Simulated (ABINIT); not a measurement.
Two runs on BAs (F-43m).

```
B As
1.0
     0.00000    2.38850    2.38850
     2.38850    0.00000    2.38850
     2.38850    2.38850    0.00000
B As
1 1
Direct
  0.00000 0.00000 0.00000
  0.25000 0.25000 0.25000
```

The cell and positions come from the Crystallography Open Database and are kept as given unless a step says otherwise.

The first (ABINIT, G0W0 on LDA, norm-conserving files, 4×4×4 mesh, 64 bands, screening to 166 eV, Godby-Needs plasmon pole) moved the gap on the mesh from 1.35 eV to 1.95 eV.

What gap does the second give (ABINIT, QSGW on LDA, norm-conserving files, 4×4×4 mesh, 64 bands, screening to 166 eV, Godby-Needs plasmon pole, carried to self-consistency)?

2.07 eV, that is +0.12 eV from the first. Updating levels and orbitals weakens the screening, and without vertex terms the gap overshoots.

A denser mesh or path gives a starting gap of 1.15 eV: the GW mesh misses a band edge, so its gaps are not the fundamental one.

The 4×4×4 mesh is coarse for this cell, which bears on the long-range parts of exchange and screening.

Measured cost of this study's runs, whether or not they are used above (ABINIT, LDA, BAs, 2 atoms, cutoff 44 Ha), all on 4 MPI ranks of Arm Neoverse V1, shared host:

| run | k-mesh | bands | screening cutoff | frequencies | runs | wall time |
| --- | --- | --- | --- | --- | --- | --- |
| SCF | 8×8×8 | – | – | – | 1 | 16 s |
| states at fixed density | 4×4×4 | 70 | – | – | 1 | 11 s |
| screening | 4×4×4 | 64 | 6.1 Ha | plasmon pole | 1 | 10 s |
| G0W0 self-energy | 4×4×4 | 64 | 6.1 Ha | plasmon pole | 1 | 5.7 s |
| QSGW self-energy, one cycle | 4×4×4 | 64 | 6.1 Ha | plasmon pole | 5 | 68 to 70 s each |
| screening, one cycle | 4×4×4 | 64 | 6.1 Ha | plasmon pole | 8 | 3.6 to 9.4 s each |

Each time is that of one step. Some steps read the files of earlier runs, which need not all be listed here.

[Paths, hosts, dates, memory and timing lines, banners, echoed tables and standing remarks are left out of the program output.]

[Logs are printed without paths, hosts, clocks, repeated set-up lines and the standing remarks that a program may print on its own settings, such as how far it seeks lower states.]

[Runs of the session that timed out or met a known fault of the program may be left out.]

[Hosts, paths, dates, database ids (printed as entryN), source tags and the programs' standing remarks are cut or masked in the printed files.]

[G0W0 gaps are taken among the corrected bands and points alone; a level outside them can change the order at an edge.]

[Where the unnamed code stands beside ABINIT at settings called matched, ABINIT's density can come from a denser mesh and the files from another edition; pairs whose starting gaps differed by over 0.03 eV were left out, so agreement reads better than it is.]
